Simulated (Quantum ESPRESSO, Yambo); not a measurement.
# A GW chain in Yambo: Diamond (Fd-3m, 2 atoms a cell), part 3 of 3

Wanted: ground state, empty states, screening and self-energy for Diamond (Fd-3m, 2 atoms a cell).

Quantum ESPRESSO 7.5 and Yambo 5.3.0; PBE and many-body steps on it, plane waves. Known limits of the many-body steps: not at the basis limit; coarse k mesh.

So far. Step 3 (Bands along the symmetry lines): The gap is 4.190 eV, −0.039 eV from the run before at this level. Step 4 (Empty states on the mesh, 6×6×6 mesh, 51 bands): On this mesh the gap is 4.207 eV.

**6. Screening and self-energy, 6×6×6 mesh, 51 bands, screening to 210.9 eV**

G0W0 replaces the xc potential by the self-energy, built once from these orbitals. Only a window of levels is corrected, while the sums run over the empty bands that the input names.

This step: G0W0 on PBE, plane waves, norm-conserving pseudopotentials.

File gw1.in:

```
HF_and_locXC
gw0
dyson
ppa
em1d
rim_cut
RandQpts= 1000000
RandGvec= 1 RL
EXXRLvcs= 74 Ry
VXCRLvcs= 296 Ry
Chimod= "HARTREE"
% BndsRnXp
 1 | 51 |
%
NGsBlkXp= 15.5 Ry
% LongDrXp
 1 | 1 | 1 |
%
% GbndRnge
 1 | 51 |
%
DysSolver= "n"
ExtendOut
PPAPntXp= 27.21138 eV
% QPkrange
 1 | 16 | 2 | 8 |
%
```

Started as:

```sh
OMP_NUM_THREADS=1 mpirun -n 8 yambo -F gw1.in -J gw1 -C gw1 > gw1.log
```

Log:

```text
 Yambo, version 5.3.0

 [02] CORE Variables Setup
 =========================

  [... cell, symmetries and grids as in the set-up ...]

  [02.05] Energies & Occupations
  ==============================

  [X] === General ===
  [X] Electronic Temperature                        :  0.000000  0.000000 [eV K]
  [X] Bosonic    Temperature                        :  0.000000  0.000000 [eV K]
  [X] Finite Temperature mode                       : no
  [X] El. density                                   :  0.70524E+24 [cm-3]
  [X] Fermi Level                                   :  13.35851 [eV]

  [X] === Gaps and Widths ===
  [X] Conduction Band Min                           :  4.207159 [eV]
  [X] Valence Band Max                              :  0.000000 [eV]
  [X] Filled Bands                                  :   4
  [X] Empty Bands                                   :    5   51
  [X] Direct Gap                                    :  5.625542 [eV]
  [X] Direct Gap localized at k                     :  1
  [X] Indirect Gap                                  :  4.207159 [eV]
  [X] Indirect Gap between kpts                     :   1  10
  [X] Last valence band width                       :  7.820919 [eV]
  [X] 1st conduction band width                     :  4.646056 [eV]

 [03] Transferred momenta grid and indexing
 ==========================================

 IBZ Q-points                                      :  16
 BZ  Q-points                                      :  216

 K/Q-points units:
 rlu = crystal or reduced units; cc = cartesian coordinates; iku = interal k-units

 Q [ 1]         [rlu]:  0.000000  0.000000  0.000000
 Q [ 2]         [rlu]:  0.39018E-17  0.39018E-17  0.16667
 Q [ 3]         [rlu]:  0.78036E-17  0.78036E-17  0.33333
 Q [ 4]         [rlu]:  0.84430E-16  0.84430E-16 -0.50000
 Q [ 5]         [rlu]:  0.86948E-19  0.16667      0.16667
 Q [ 6]         [rlu]:  0.39018E-17  0.16667      0.33333
 Q [ 7]         [rlu]: -0.95144E-16  0.16667      0.50000
 Q [ 8]         [rlu]:  0.84430E-16  0.16667     -0.33333
 Q [ 9]         [rlu]: -0.37578E-16  0.16667     -0.16667
 Q [10]         [rlu]:  0.17390E-18  0.33333      0.33333
     [... 4 further rows ...]
 Q [15]         [rlu]:  0.166667  0.333333 -0.333333
 Q [16]         [rlu]:  0.166667 -0.500000 -0.333333

 [04] Coloumb potential Random Integration (RIM)
 ===============================================

  [04.01] RIM initialization
  ==========================

  * Diagonal components only detected *

  8 x (sBL volume)        :  0.120012 [a.u.]
  sBZ random points       :  1000000
  Points outside the sBZ  :   7968281
  RL volume               :  3.240325 [a.u.]
  Integrated volume       :  3.253224 [a.u.]

  [04.02] RIM integrals
  =====================

  Gamma point sphere radius             :  0.089473 [a.u.]
  Points outside the sphere             :   800476
  [Int_sBZ(q=0) 1/q^2]*(Vol_sBZ)^(-1/3) =:  7.776341
                                 should be <:  7.795600

  Summary of Coulomb integrals for non-metallic bands |Q|[au] RIM/Bare

  Q [1] 0.100000E-4 0.997530 * Q [2] 0.269103 1.067779
  Q [5] 0.310734 1.066842 * Q [9] 0.439444 1.030576
  Q [6] 0.515293 1.022482 * Q [3] 0.538206 1.020007
  Q [10] 0.621467 1.016898 * Q [8] 0.677228 1.015050
  Q [14] 0.694822 1.013869 * Q [7] 0.761139 1.011980
  Q [11] 0.807310 1.011262 * Q [4] 0.807310 1.011769
  Q [12] 0.878888 1.010572 * Q [15] 0.919163 1.010060
  Q [13] 0.932201 1.009835 * Q [16] 0.982626 1.009137

 [05] Dipoles
 ============

  [05.01] Setup: observables and procedures
  =========================================

 [06] Dynamic Dielectric Matrix (PPA)
 ====================================

 [SLK-Inversion]  Pools        :  2
 [SLK-Inversion]  BLACS grid   :  2  2

 [WR./gw1//ndb.pp]---------------------------------------------------------------
  Brillouin Zone Q/K grids (IBZ/BZ)                :   16  216   16  216
  RL vectors                                       :  1211 [WF]
  Coulomb cutoff potential                         : none
  Electronic Temperature                           :  0.000000 [K]
  Bosonic    Temperature                           :  0.000000 [K]
  PPA    diel. fun.  energies                      : Perdew, Burke & Ernzerhof(X)+Perdew, Burke & Ernzerhof(C)
  wavefunctions                                    : Perdew, Burke & Ernzerhof(X)+Perdew, Burke & Ernzerhof(C)
  Global Gauge                                     : length
  X matrix size                                    :   89
  X band range                                     :    1   51
  X e/h energy range                               : -1.000000 -1.000000 [eV]
  X Time ordering                                  : R
  X Hxc Kernel                                     : HARTREE
  X Drude frequency                                :  0.000000  0.000000
  X poles                                          :  100.0000 [o/o]
  RL vectors in the sum                            :  1211
  [r,Vnl] included                                 : yes
  Field direction                                  :  0.577350E-5  0.577350E-5  0.577350E-5
  BZ energy Double Grid                            : no
  BZ energy DbGd points                            : 0
  BZ Q point size factor                           : -1.000000
  X Optical Averaged directions                    : none

 [07] Local Exchange-Correlation + Non-Local Fock
 ================================================

 [VXC] Plane waves :   6615
 [EXS] Plane waves :   893

 QP @ state[ 1 ] K range:   1  16
 QP @ state[ 1 ] b range:   2   8

 [xc] Functional : Perdew, Burke & Ernzerhof(X)+Perdew, Burke & Ernzerhof(C)
 [xc] LIBXC used to calculate xc functional
  PP Number of Atomic Species                      :  1
  NLCC RL compoments                               :   6615
  PP Number of Atomic Species                      :  1
  NLCC RL compoments                               :   6615

 [xc] E_xc :  -3.558879 [Ha]
      E_xc :  -7.117758 [Ry]

  Local XC kind (lXC) : Perdew, Burke & Ernzerhof(X)+Perdew, Burke & Ernzerhof(C)
  Non-Local XC kind (nlXC) : Hartree-Fock

  Corrections @ K [1] :  [eV]
 <2|nlXC|2> = -19.24098  0.61006E-17 <2|lXC|2> = -16.96357 -0.18882E-15
 <3|nlXC|3> = -19.24098  0.35893E-17 <3|lXC|3> = -16.96357 -0.56645E-15
 <4|nlXC|4> = -19.24097  0.14652E-16 <4|lXC|4> = -16.96357  0.23602E-16
 <5|nlXC|5> = -9.555656  0.60119E-18 <5|lXC|5> = -15.64322 -0.18882E-15
 <6|nlXC|6> = -9.555529 -0.77142E-17 <6|lXC|6> = -15.64322 -0.56645E-15
 <7|nlXC|7> = -9.555538  0.18856E-17 <7|lXC|7> = -15.64322  0.18882E-15
 <8|nlXC|8> = -8.082406 -0.22471E-18 <8|lXC|8> = -16.45332 -0.18882E-15

  Corrections @ K [2] :  [eV]
 <2|nlXC|2> = -19.85725 -0.24877E-18 <2|lXC|2> = -16.18825  0.000000
 <3|nlXC|3> = -19.33044 -0.95533E-17 <3|lXC|3> = -16.73274  0.000000
 <4|nlXC|4> = -19.33033  0.11034E-16 <4|lXC|4> = -16.73274 -0.23602E-16
[...]
Corrections @ K [3] :  [eV]
[...]
Corrections @ K [4] :  [eV]
[...]
Corrections @ K [5] :  [eV]
[...]
[... 10 further k-points ...]
  Corrections @ K [16] :  [eV]
[...]
<4|nlXC|4> = -20.31872  0.61154E-17 <4|lXC|4> = -15.24340  0.69331E-16
 <5|nlXC|5> = -7.788327 -0.46708E-17 <5|lXC|5> = -14.30955 -0.23602E-16
 <6|nlXC|6> = -7.788326  0.15764E-17 <6|lXC|6> = -14.30955 -0.14161E-15
 <7|nlXC|7> = -7.173704  0.63275E-18 <7|lXC|7> = -16.35335  0.35403E-16
 <8|nlXC|8> = -7.173705  0.13244E-17 <8|lXC|8> = -16.35335  0.17702E-16

  [07.01] Hartree-Fock occupations report
  =======================================

  [Hartree-Fock] === General ===
  [Hartree-Fock] Electronic Temperature             :  0.000000  0.000000 [eV K]
  [Hartree-Fock] Bosonic    Temperature             :  0.000000  0.000000 [eV K]
  [Hartree-Fock] Finite Temperature mode            : no
  [Hartree-Fock] El. density                        :  0.70524E+24 [cm-3]
  [Hartree-Fock] Fermi Level                        :  13.35851 [eV]

  [Hartree-Fock] === Gaps and Widths ===
  [Hartree-Fock] Conduction Band Min                :  9.634553 [eV]
  [Hartree-Fock] Valence Band Max                   : -2.277403 [eV]
  [Hartree-Fock] Filled Bands                       :   4
  [Hartree-Fock] Empty Bands                        :    5   51
  [Hartree-Fock] Direct Gap                         :  13.99051 [eV]
  [Hartree-Fock] Direct Gap localized at k          :  1
  [Hartree-Fock] Indirect Gap                       :  11.91196 [eV]
  [Hartree-Fock] Indirect Gap between kpts          :   1  10
  [Hartree-Fock] Last valence band width            :  10.61884 [eV]
  [Hartree-Fock] 1st conduction band width          :  5.885668 [eV]

 [08] Dyson equation: Newton solver
 ==================================

  [08.01] G0W0 (W PPA)
  ====================

  [  GW  ] Bands range     :    1   51
  [GW/PPA] G damping       :  0.100000 [eV]

  QP @ state[ 1 ] K range:   1  16
  QP @ state[ 1 ] b range:   2   8

   Sc/G bands                                       :    1   51
   Sc/G damping                                     :  0.100000 ev
   Sc bands terminator                              : no
   Sx RL components                                 :   893

   QP @ state[ 1 ] K range                          :   1  16
   QP @ state[ 1 ] b range                          :   2   8
   GF energies kind                                 : Perdew, Burke & Ernzerhof(X)+Perdew, Burke & Ernzerhof(C)
   GF WF`s kind                                     : Perdew, Burke & Ernzerhof(X)+Perdew, Burke & Ernzerhof(C)
   Xs energies kind                                 : Perdew, Burke & Ernzerhof(X)+Perdew, Burke & Ernzerhof(C)
   Xs WF`s kind                                     : Perdew, Burke & Ernzerhof(X)+Perdew, Burke & Ernzerhof(C)

 [11] Game Over & Game summary
```

Hardware: 8 MPI ranks of Arm Neoverse V1, shared host.

This step gave:

- G0W0 gap on the mesh: 5.489 eV
- starting gap on the mesh: 4.207 eV
- k of the valence top: 0, 0, 0
- k of the conduction bottom: 0, 0.3333, 0.3333
- least direct G0W0 gap on the computed points: 7.370 eV
- Z at the valence top: 0.8310
- Z at the conduction bottom: 0.8403

The gap on the mesh goes from 4.21 eV to 5.49 eV, a correction of +1.28 eV. The start differs from the 4.23 eV found before because the two sample other k points.

Limits: finite bands, cutoff and mesh; coarse k mesh. v1 is the top filled band, c1 the lowest empty one. Levels before and after the correction, in eV, zero at the valence-band top of each column:

```
           conduction bottom  valence top
Kohn-Sham               4.21         0.00
     G0W0               5.49         0.00
```

```
                           level  energy (eV)
Kohn-Sham                Γ v3-v1        0.000
Kohn-Sham                Γ c1-c3        5.626
Kohn-Sham                   Γ c4       13.329
Kohn-Sham     (0 0.333 0.333) v3       -7.186
Kohn-Sham  (0 0.333 0.333) v2-v1       -5.324
Kohn-Sham     (0 0.333 0.333) c1        4.207
Kohn-Sham     (0 0.333 0.333) c2        7.817
Kohn-Sham  (0 0.333 0.333) c3-c4       14.074
     G0W0                Γ v3-v1        0.000
     G0W0                Γ c1-c3        7.370
     G0W0                   Γ c4       14.718
     G0W0     (0 0.333 0.333) v3       -7.870
     G0W0  (0 0.333 0.333) v2-v1       -5.685
     G0W0     (0 0.333 0.333) c1        5.489
     G0W0     (0 0.333 0.333) c2        9.067
     G0W0  (0 0.333 0.333) c3-c4       16.208
```

**7. Where the time went**

Times are wall times on the hardware named with each run, good to a factor of about two.

```
                          step   time  memory (GiB)
                  ground state  1.6 s          0.05
bands along the symmetry lines    1 s          0.05
      empty states on the mesh  1.5 s          0.05
```

**8. Results**

| Property | Result |
| --- | --- |
| PBE gap | 4.19 eV, indirect |
| G0W0 gap on the mesh | 5.49 eV |
| GW settings | 6×6×6 mesh, 51 bands, screening to 210.9 eV, Godby-Needs plasmon pole |
| known limits | not at the basis limit; coarse k mesh |

G0W0 moves the gap on the mesh from 4.21 eV to 5.49 eV (+1.28 eV), with Z of 0.83 and 0.84 at the edges. The dearest step here is «screening and self-energy». Against experiment, by G0W0@PBE: the gap of 5.47 eV lies +0.002 eV from the measured 5.47 eV (kind not stated, quoted 2024); the gap of 5.47 eV lies −0.03 eV from the measured 5.5 eV (kind not stated, quoted 2019). The calculation has static nuclei and no excitons; a measured gap holds zero-point and thermal motion, which mostly lowers it. Bands and cutoff are finite, so the gap is not at the basis limit. The miss can reach some tenths of an eV and take either sign; the mesh is an error of its own. The 6×6×6 mesh is coarse for this cell, which bears on the long-range parts of exchange and screening.

[Paths, hosts, dates, memory and timing lines, banners, echoed tables and standing remarks are left out of the program output.]

[Logs are printed without paths, hosts, clocks, repeated set-up lines and the standing remarks that a program may print on its own settings, such as how far it seeks lower states.]

[Runs of the session that timed out or met a known fault of the program may be left out.]

[Hosts, paths, dates, database ids (printed as entryN), source tags and the programs' standing remarks are cut or masked in the printed files.]
